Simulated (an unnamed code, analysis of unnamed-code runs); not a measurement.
## Formation energy and levels of the vacancy V_S (site 2) in Li9S3N (Pm-3m)

Aim: at which Fermi levels does V_S (site 2) in Li9S3N (Pm-3m) change its charge? The model is a cell of 78 host atoms with 1 S taken out.

Calculated with the unnamed code; place-levels on LDA runs: charge-transition levels and formation energies with image-charge correction and potential alignment at the atomic sites.

## 1. Starting point

The cell holds 77 atoms: 54 Li, 17 S and 6 N. Cell: a = 12.001 Å, b = 7.590 Å, c = 10.734 Å, α = 90.0°, β = 90.0°, γ = 108.4°. It derives from Li9S3N (space group Pm-3m). Nearest the centre at fractional (0.667, 0.833, 0.500): Li9 at 2.44 Å, Li57 at 2.44 Å, Li54 at 2.44 Å, Li3 at 2.44 Å, Li24 at 2.44 Å, Li51 at 2.44 Å, Li44 at 2.44 Å, Li26 at 2.44 Å.

Structure file:

```xyz
77
Lattice="10.7343 5.3671 0.0000 -5.3671 5.3671 0.0000 0.0000 0.0000 10.7343" Properties=species:S:1:pos:R:3 pbc="T T T"
Li   -1.1651    1.1651    4.2020
Li   -1.1651    6.5323    4.2020
Li    4.2020    6.5323    4.2020
Li    1.1651    1.1651    1.1651
Li    1.1651    6.5323    1.1651
Li    6.5323    6.5323    1.1651
Li   -1.1651    4.2020    4.2020
Li    4.2020    4.2020    4.2020
Li    4.2020    9.5692    4.2020
Li   -4.2020    4.2020    1.1651
Li    1.1651    4.2020    1.1651
Li    6.5323    4.2020    1.1651
Li   -1.1651    1.1651    1.1651
Li   -1.1651    6.5323    1.1651
Li    4.2020    6.5323    1.1651
Li   -1.1651    4.2020    1.1651
Li    4.2020    4.2020    1.1651
Li    4.2020    9.5692    1.1651
Li   -2.6836    2.6836    2.6836
Li    2.6836    2.6836    2.6836
Li    2.6836    8.0507    2.6836
Li   -4.2020    4.2020    4.2020
Li    1.1651    4.2020    4.2020
Li    6.5323    4.2020    4.2020
Li    1.1651    1.1651    4.2020
Li    1.1651    6.5323    4.2020
Li    6.5323    6.5323    4.2020
S    -2.6836    2.6836    0.0000
S     2.6836    2.6836    0.0000
S     2.6836    8.0507    0.0000
S     0.0000    2.6836    2.6836
S     5.3671    2.6836    2.6836
S     5.3671    8.0507    2.6836
S    -2.6836    5.3671    2.6836
S     2.6836    5.3671    2.6836
S     8.0507    5.3671    2.6836
N     0.0000    0.0000    0.0000
N     0.0000    5.3671    0.0000
N     5.3671    5.3671    0.0000
Li   -1.1651    1.1651    9.5692
Li   -1.1651    6.5323    9.5692
Li    4.2020    6.5323    9.5692
Li    1.1651    1.1651    6.5323
Li    1.1651    6.5323    6.5323
Li    6.5323    6.5323    6.5323
Li   -1.1651    4.2020    9.5692
Li    4.2020    4.2020    9.5692
Li    4.2020    9.5692    9.5692
Li   -4.2020    4.2020    6.5323
Li    1.1651    4.2020    6.5323
Li    6.5323    4.2020    6.5323
Li   -1.1651    1.1651    6.5323
Li   -1.1651    6.5323    6.5323
Li    4.2020    6.5323    6.5323
Li   -1.1651    4.2020    6.5323
Li    4.2020    4.2020    6.5323
Li    4.2020    9.5692    6.5323
Li   -2.6836    2.6836    8.0507
Li    2.6836    2.6836    8.0507
Li    2.6836    8.0507    8.0507
Li   -4.2020    4.2020    9.5692
Li    1.1651    4.2020    9.5692
Li    6.5323    4.2020    9.5692
Li    1.1651    1.1651    9.5692
Li    1.1651    6.5323    9.5692
Li    6.5323    6.5323    9.5692
S    -2.6836    2.6836    5.3671
S     2.6836    2.6836    5.3671
S     0.0000    2.6836    8.0507
S     5.3671    2.6836    8.0507
S     5.3671    8.0507    8.0507
S    -2.6836    5.3671    8.0507
S     2.6836    5.3671    8.0507
S     8.0507    5.3671    8.0507
N     0.0000    0.0000    5.3671
N     0.0000    5.3671    5.3671
N     5.3671    5.3671    5.3671
```

The host's dielectric constants go in as inputs: 4.54 for the electrons alone, 11.18 with the ions, from a response run on this crystal (DFPT, PBEsol) at that run's own cell.

The cell's shortest repeat is 7.6 Å.

## 2. Charge states

A transition level is the Fermi level at which two charge states cost the same, so each charge needs its own total energy, at its own relaxed structure.

Each atom starts 0.03 Å or so off its site in a random direction: a symmetric start keeps its symmetry, and would miss off-centre moves and Jahn–Teller distortions. Forces are taken at the zone centre alone. The cell holds 1 electron fewer than the neutral one, with a uniform background that keeps it neutral on the whole. The electron count is odd, so at least one spin is unpaired; this run locks the moment at 1 μB.

The sampling was tested on the host first: at the k-points planned (1x1x1 Gamma-centred) its energy lies 0.041 eV an atom from the dense-mesh value, so the final energies take a denser sampling.

One of the inputs; charge, spin and start change from state to state.

qp1_M1.relax_smeared/input.yaml

```yaml
crystal:
  lattice:
    - [10.73428144, 5.36714072, 0.0]
    - [-5.36714072, 5.36714072, 0.0]
    - [0.0, 0.0, 5.36714072]
  atoms:
    - { symbol: Li, position: [0.0, 0.21708368, 0.78291632] }
    - { symbol: Li, position: [0.33333333, 0.88375035, 0.78291632] }
    - { symbol: Li, position: [0.66666667, 0.55041701, 0.78291632] }
    - { symbol: Li, position: [0.14472245, 0.07236123, 0.21708368] }
    - { symbol: Li, position: [0.47805579, 0.73902789, 0.21708368] }
    - { symbol: Li, position: [0.81138912, 0.40569456, 0.21708368] }
    - { symbol: Li, position: [0.18861088, 0.59430544, 0.78291632] }
    - { symbol: Li, position: [0.52194421, 0.26097211, 0.78291632] }
    - { symbol: Li, position: [0.85527755, 0.92763877, 0.78291632] }
    - { symbol: Li, position: [0.0, 0.78291632, 0.21708368] }
    - { symbol: Li, position: [0.33333333, 0.44958299, 0.21708368] }
    - { symbol: Li, position: [0.66666667, 0.11624965, 0.21708368] }
    - { symbol: Li, position: [0.0, 0.21708368, 0.21708368] }
    - { symbol: Li, position: [0.33333333, 0.88375035, 0.21708368] }
    - { symbol: Li, position: [0.66666667, 0.55041701, 0.21708368] }
    - { symbol: Li, position: [0.18861088, 0.59430544, 0.21708368] }
    - { symbol: Li, position: [0.52194421, 0.26097211, 0.21708368] }
    - { symbol: Li, position: [0.85527755, 0.92763877, 0.21708368] }
    - { symbol: Li, position: [0.0, 0.5, 0.5] }
    - { symbol: Li, position: [0.33333333, 0.16666667, 0.5] }
    - { symbol: Li, position: [0.66666667, 0.83333333, 0.5] }
    - { symbol: Li, position: [0.0, 0.78291632, 0.78291632] }
    - { symbol: Li, position: [0.33333333, 0.44958299, 0.78291632] }
    - { symbol: Li, position: [0.66666667, 0.11624965, 0.78291632] }
    - { symbol: Li, position: [0.14472245, 0.07236123, 0.78291632] }
    - { symbol: Li, position: [0.47805579, 0.73902789, 0.78291632] }
    - { symbol: Li, position: [0.81138912, 0.40569456, 0.78291632] }
    - { symbol: S, position: [0.0, 0.5, 0.0] }
    - { symbol: S, position: [0.33333333, 0.16666667, 0.0] }
    - { symbol: S, position: [0.66666667, 0.83333333, 0.0] }
    - { symbol: S, position: [0.16666667, 0.33333333, 0.5] }
    - { symbol: S, position: [0.5, 0.0, 0.5] }
    - { symbol: S, position: [0.83333333, 0.66666667, 0.5] }
    - { symbol: S, position: [0.16666667, 0.83333333, 0.5] }
    - { symbol: S, position: [0.5, 0.5, 0.5] }
    - { symbol: S, position: [0.83333333, 0.16666667, 0.5] }
    - { symbol: "N", position: [0.0, 0.0, 0.0] }
    - { symbol: "N", position: [0.33333333, 0.66666667, 0.0] }
    - { symbol: "N", position: [0.66666667, 0.33333333, 0.0] }
  supercell: [1, 1, 2]
  defects: [{ vacancy: 68 }]
total_charge: 1
basis:
  ecutwfc: 420
  xc_grid: 2
hamiltonian:
  xc: lda
kpoints:
  mp_grid: { grid: [1, 1, 1] }
magnetization:
  spin_polarized: true
  initial_magnetization: 1
  spin_locking: { lock_magnetization: hard }
scf:
  occupations: { method: fermi_dirac, width: 0.01 }
  max_iter: 100
output:
  forces: true
  charged_corrections: { epsilon: 4.54, static_epsilon: 11.18 }
relax:
  f_tol: 0.01
  max_steps: 80
  random_displacement: { amplitude: 0.03, seed: 7 }
checkpoint:
  write: "../qp1_M1.relax_smeared.run"
  compress: false
  write_wavefunctions: true
  write_every: 100000
```

The run is started by

```bash
> dft run input.yaml --threads 4 --pin off --max-ram 7536MiB --backend cpu --events-out ev --progress --plain --runs-dir out
```

The relaxed structure is kept and the sampling changed to a 2×2×2 shifted mesh.

The run of this state that the levels use, under LDA:

qp1_M1.point/input.yaml

```yaml
crystal:
  checkpoint: "../qp1_M1.relax_smeared.run"
  host: checkpoint
total_charge: 1
basis:
  ecutwfc: 420
  xc_grid: 2
hamiltonian:
  xc: lda
kpoints:
  mp_grid: { grid: [2, 2, 2], shift: [0.5, 0.5, 0.5] }
magnetization:
  spin_polarized: true
  initial_magnetization: 1
  spin_locking: { lock_magnetization: hard }
scf:
  occupations: { method: fermi_dirac, width: 0.01 }
  max_iter: 100
output:
  forces: true
  eigenvalues: true
  charged_corrections:
    epsilon: 4.54
    static_epsilon: 11.18
    defect_position: [0.666667, 0.833333, 0.5]
  eigenstates: { localisation: true }
  populations: true
  efg: {}
  band_densities: [{ bands: [v1, v1] }, { bands: [c1, c1] }]
  write_density: true
  write_potential: true
  volumetric_format: npy
checkpoint:
  write: "../qp1_M1.point.run"
  compress: false
  write_wavefunctions: false
  write_every: 100000
```

Relaxations under LDA at the zone centre alone; times on 4 threads of Intel Xeon 6975P-C (Granite Rapids), shared host:

| charge | moment (μB) | occupations | outcome | steps | largest displacement against the far atoms (Å) | time |
| --- | --- | --- | --- | --- | --- | --- |
| +1 | 1 | fermi-dirac | converged | 7 | 0.18 | 41 s |
| 0 | 0 | fermi-dirac | converged | 6 | 0.13 | 23 s |

Single points under LDA at a 2×2×2 shifted mesh; times on 4 threads of Intel Xeon 6975P-C (Granite Rapids), shared host:

| charge | moment (μB) | occupations | outcome | time |
| --- | --- | --- | --- | --- |
| +1 | 1 | fermi-dirac | converged | 100 s |
| 0 | 0 | fermi-dirac | converged | 43 s |

Distances (Å) from the ideal centre to the nearest atoms after relaxation with LDA:

| charge | moment (μB) | 1. | 2. | 3. | 4. | 5. | 6. |
| --- | --- | --- | --- | --- | --- | --- | --- |
| 0 | 0 | Li 2.45 | Li 2.46 | Li 2.46 | Li 2.46 | Li 2.47 | Li 2.48 |
| +1 | 1 | Li 2.56 | Li 2.57 | Li 2.57 | Li 2.57 | Li 2.57 | Li 2.57 |

## 3. Placing the levels, LDA

A charged cell interacts with its images and the background, and its potential has another zero than the host's. place-levels removes the first by a point-charge model, screened by the static dielectric constant since the ions have relaxed around the charge, and the second by comparing potentials at atoms far from the defect.

The host is a run of the defect-free crystal in the same cutoffs, grids and k-points, so that basis and sampling errors cancel in part in the differences. Its band edges come from a run of the primitive cell that searches the zone for them. The host is run in a cell of 39 atoms on a matching mesh. Chemical potentials are energies per atom of S (S12 rings, Pnnm, not the stable S8 form), run with the same functional and cutoff.

levels.point.yaml

```yaml
host:
  run: host.point.run
  levels_from: { run: edges.point.run }
states: [qp1_M1.point.run, q0.point.run]
geometry_from:
  qp1_M1.point.run: qp1_M1.relax_smeared.run
  q0.point.run: q0.relax_smeared.run
  host.point.run: host.relax.run
chemical_potentials:
  S:
    energy: -869.479588
    dataset: "<sha256 of the dataset>"
epsilon: 4.54
static_epsilon: 11.18
vertical:
  - { from: qp1_M1.point.run, to: qp1_M1.point_neutral.run }
```

The run is started by

```bash
> dft place-levels levels.point.yaml -- --threads 4 --pin off --max-ram 7536MiB
```

Numbers of over 12 decimals in the logs are rounded to 6 here.

What it wrote:

```text
(+1/0) 1.254 eV above the valence edge, 1.091 eV under the conduction edge
formation energy of charge +1: +3.558 eV with the Fermi level at the valence edge
formation energy of charge 0: +4.812 eV with the Fermi level at the valence edge
vertical +1 to 0: no energy, since no alignment is typed
  the change from vertical[0].from (qp1_M1.point.run) to vertical[0].to (qp1_M1.point_neutral.run): by its potential at epsilon 4.54 it stands at 0.667 0.833 0.500, with an rms radius of about 2.3 Å (1.3 1.2 1.5 Å across the planes of the cell's vectors); [...]
  edges by lda of host.levels_from (edges.point.run), its mesh sampled to repeats of 26.84 Å (the valence edge +0.077 eV and the conduction edge -0.603 eV from those of the host's own run), gap 2.345 eV; the host is sampled to repeats of 24.00 Å
  the defect's cells are sampled to repeats of 24.00 Å, like sampling
  charge +1: -28002.9099 eV with its correction of -0.059 eV, at epsilon 11.18, aligned at sites: -0.2370 eV, mean over 67 atomic sites at or beyond 3.80 Å from the defect at [0.6667, 0.8333, 0.5000], with -0.005772 for the charge's moments and without [...]
  charge 0: +0.000 eV for its dipole among its images, +0.000 omitted
```

It took 0.35 s on 4 threads of Intel Xeon 6975P-C (Granite Rapids), shared host.

Levels between the charges placed, in eV above the valence top:

|  | gap (eV) | (+1/0) |
| --- | --- | --- |
| LDA | 2.35 | 1.25 |

Corrections by state:

| charge | moment (μB) | image terms and alignment (eV) | band filling (eV) | ε used | over the lowest of its charge, as the program ranks them, band filling apart (eV) |
| --- | --- | --- | --- | --- | --- |
| +1 | 1.0 | -0.059 | - | 11.18 | 0.000 |
| 0 | 0.0 | 0.000 | - | - | 0.000 |

The charged structures listed were also run neutral, and place-levels reads from each pair, by the potential or the spins, how wide the charge is by which they differ; that can be the carrier of either run.

| charge | rms radius (Å) | spread where it is widest against the cell (Å) | wide from (Å) | reading |
| --- | --- | --- | --- | --- |
| +1 | 2.3 | 1.20 | 1.25 | narrow |

The neutral runs of these pairs need not share the spin of the lowest neutral state, and very wide values only mean spread over the cell.

Chemical potentials of the elements' reference phases, run alike. Formation energies (elemental references), with the Fermi level at the valence top and at the conduction bottom (gap 2.35 eV):

| charge | at valence top (eV) | at conduction bottom (eV) | correction included (eV) |
| --- | --- | --- | --- |
| +1 | 3.56 | 5.90 | -0.06 |
| 0 | 4.81 | 4.81 | 0.00 |

(Fermi level (eV), lowest formation energy (eV)): (0.00, 3.56), (0.21, 3.77), (0.43, 3.98), (0.64, 4.20), (0.85, 4.41), (1.07, 4.62), (1.28, 4.81), (1.49, 4.81), (1.71, 4.81), (1.92, 4.81), (2.13, 4.81), (2.35, 4.81)

## 4. The same at the relaxations' own k-points

The relaxations' own energies give the levels at their sampling, for comparison.

levels.relax_mesh.yaml

```yaml
host:
  run: host.relax.run
  levels_from: { run: edges.relax.run }
states: [qp1_M1.relax_smeared.run, q0.relax_smeared.run]
chemical_potentials:
  S:
    energy: -869.479588
    dataset: "<sha256 of the dataset>"
```

The run is started by

```bash
> dft place-levels levels.relax_mesh.yaml -- --threads 4 --pin off --max-ram 7536MiB
```

What it wrote:

```text
(+1/0) 1.043 eV above the valence edge, 1.302 eV under the conduction edge
formation energy of charge +1: +3.162 eV with the Fermi level at the valence edge
formation energy of charge 0: +4.205 eV with the Fermi level at the valence edge
  edges by lda of host.levels_from (edges.relax.run), its mesh sampled to repeats of 26.84 Å (the valence edge -0.067 eV and the conduction edge -0.005 eV from those of the host's own run), gap 2.345 eV; the host is sampled to repeats of 7.59 Å
[... the lines on each state left out ...]
```

Run time: 0.18 s. Hardware: 4 threads.

Levels between neighbouring charges, in eV above the valence top:

|  | gap (eV) | (+1/0) |
| --- | --- | --- |
| the zone centre alone | 2.35 | 1.04 |
| a 2×2×2 shifted mesh | 2.35 | 1.25 |

Going from the zone centre alone to a 2×2×2 shifted mesh moves the levels that carry no band-filling term by up to 0.21 eV and formation energies against the elements by up to 0.61 eV.

## 5. Summary of results

* gap of the host: 2.35 eV (LDA)
* level (plus 1/0): 1.25 eV above the valence top
* lowest of the charges placed, just above the valence top (0.02 eV): +1
* lowest of the charges placed, just below the conduction bottom (0.02 eV): 0
* lowest formation energy at mid-gap of the charges run, elemental references: 4.73 eV

In words: Of the charges placed (0 and +1), the lowest changes at 1.25 eV (+1/0) above the valence top, in a gap of 2.35 eV. Charges above +1 and below 0 were not placed, so these runs say nothing of levels that involve them. States placed: +1 at 1 μB; 0 at 0 μB. Other spin states or structures, where not listed, weren't placed. Going from the zone centre alone to a 2×2×2 shifted mesh moves the levels that carry no band-filling term by up to 0.21 eV and formation energies against the elements by up to 0.61 eV. Limits: the images are only 7.6 Å apart; LDA makes the gap too small and tends to spread out bound carriers; where a gas molecule sets a chemical potential or the host's formation energy, its binding is uncorrected; force components of up to 0.11 eV/Å remain in a run at the final settings.

[Logs are printed without paths, hosts, clocks, repeated set-up lines and the standing remarks that a program may print on its own settings, such as how far it seeks lower states.]

[Hosts, paths, dates, database ids (printed as entryN), source tags and the programs' standing remarks are cut or masked in the printed files.]

[Where a table of states has a column of steps, it counts the stored structures, which are thinned; the runs took as many ionic steps or more.]

[A defect's name tells the site on which it was built; relaxed atoms can leave that site.]

[For some hosts the program warned that the k-mesh of the response run may be too coarse for force constants and the static dielectric constant; such warnings are not shown here.]
